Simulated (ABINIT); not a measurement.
Planning a run of ABINIT 10.8.3.22 (patched build) on BN (P6_3/mmc). The input:

```
acell 3*1.0 Angstrom
rprim 
  2.498240000029 -0.000000000007 0.000000000000
  -1.249120000009 2.163539304779 0.000000000000
  0.000000000000 0.000000000000 6.635700000000
ntypat 2
znucl 5 7
natom 4
typat 1 1 2 2
xred 
  0.333333333333 0.666666666667 0.250000000000
  0.666666666667 0.333333333333 0.750000000000
  0.333333333333 0.666666666667 0.750000000000
  0.666666666667 0.333333333333 0.250000000000
pp_dirpath "pseudos"
pseudos "B.upf, N.upf"
ecut 36
ngkpt 3 3 2
nshiftk 1
shiftk 0 0 0
kptopt 1
chksymbreak 0
istwfk *1
occopt 1
irdwfk 1
optdriver 3
nband 115
ecuteps 5.3
inclvkb 2
awtr 1
symchi 1
gwcalctyp 1
nfreqre 0
nfreqim 8
gwrpacorr 1
indata_prefix "in"
outdata_prefix "out"
tmpdata_prefix "tmp"
```

The database entry behind the starting cell differs from later determinations by our own check (about 0.3 % short, minor phase), so it need not match the best structure at ambient conditions.

```sh
abinit run.abi > log
```

**Question.** How long will it take on 1 MPI rank of Arm Neoverse V1, shared host, and how much memory?

It took 23 s; on shared hardware allow 11 s to 46 s. Peak host memory was 0.2 GiB.

[Paths, hosts, dates, memory and timing lines, banners, echoed tables and standing remarks are left out of the program output.]

[Logs are printed without paths, hosts, clocks, repeated set-up lines and the standing remarks that a program may print on its own settings, such as how far it seeks lower states.]

[Runs of the session that timed out or met a known fault of the program may be left out.]

[Hosts, paths, dates, database ids (printed as entryN), source tags and the programs' standing remarks are cut or masked in the printed files.]

[G0W0 gaps are taken among the corrected bands and points alone; a level outside them can change the order at an edge.]

[Where the unnamed code stands beside ABINIT at settings called matched, ABINIT's density can come from a denser mesh and the files from another edition; pairs whose starting gaps differed by over 0.03 eV were left out, so agreement reads better than it is.]
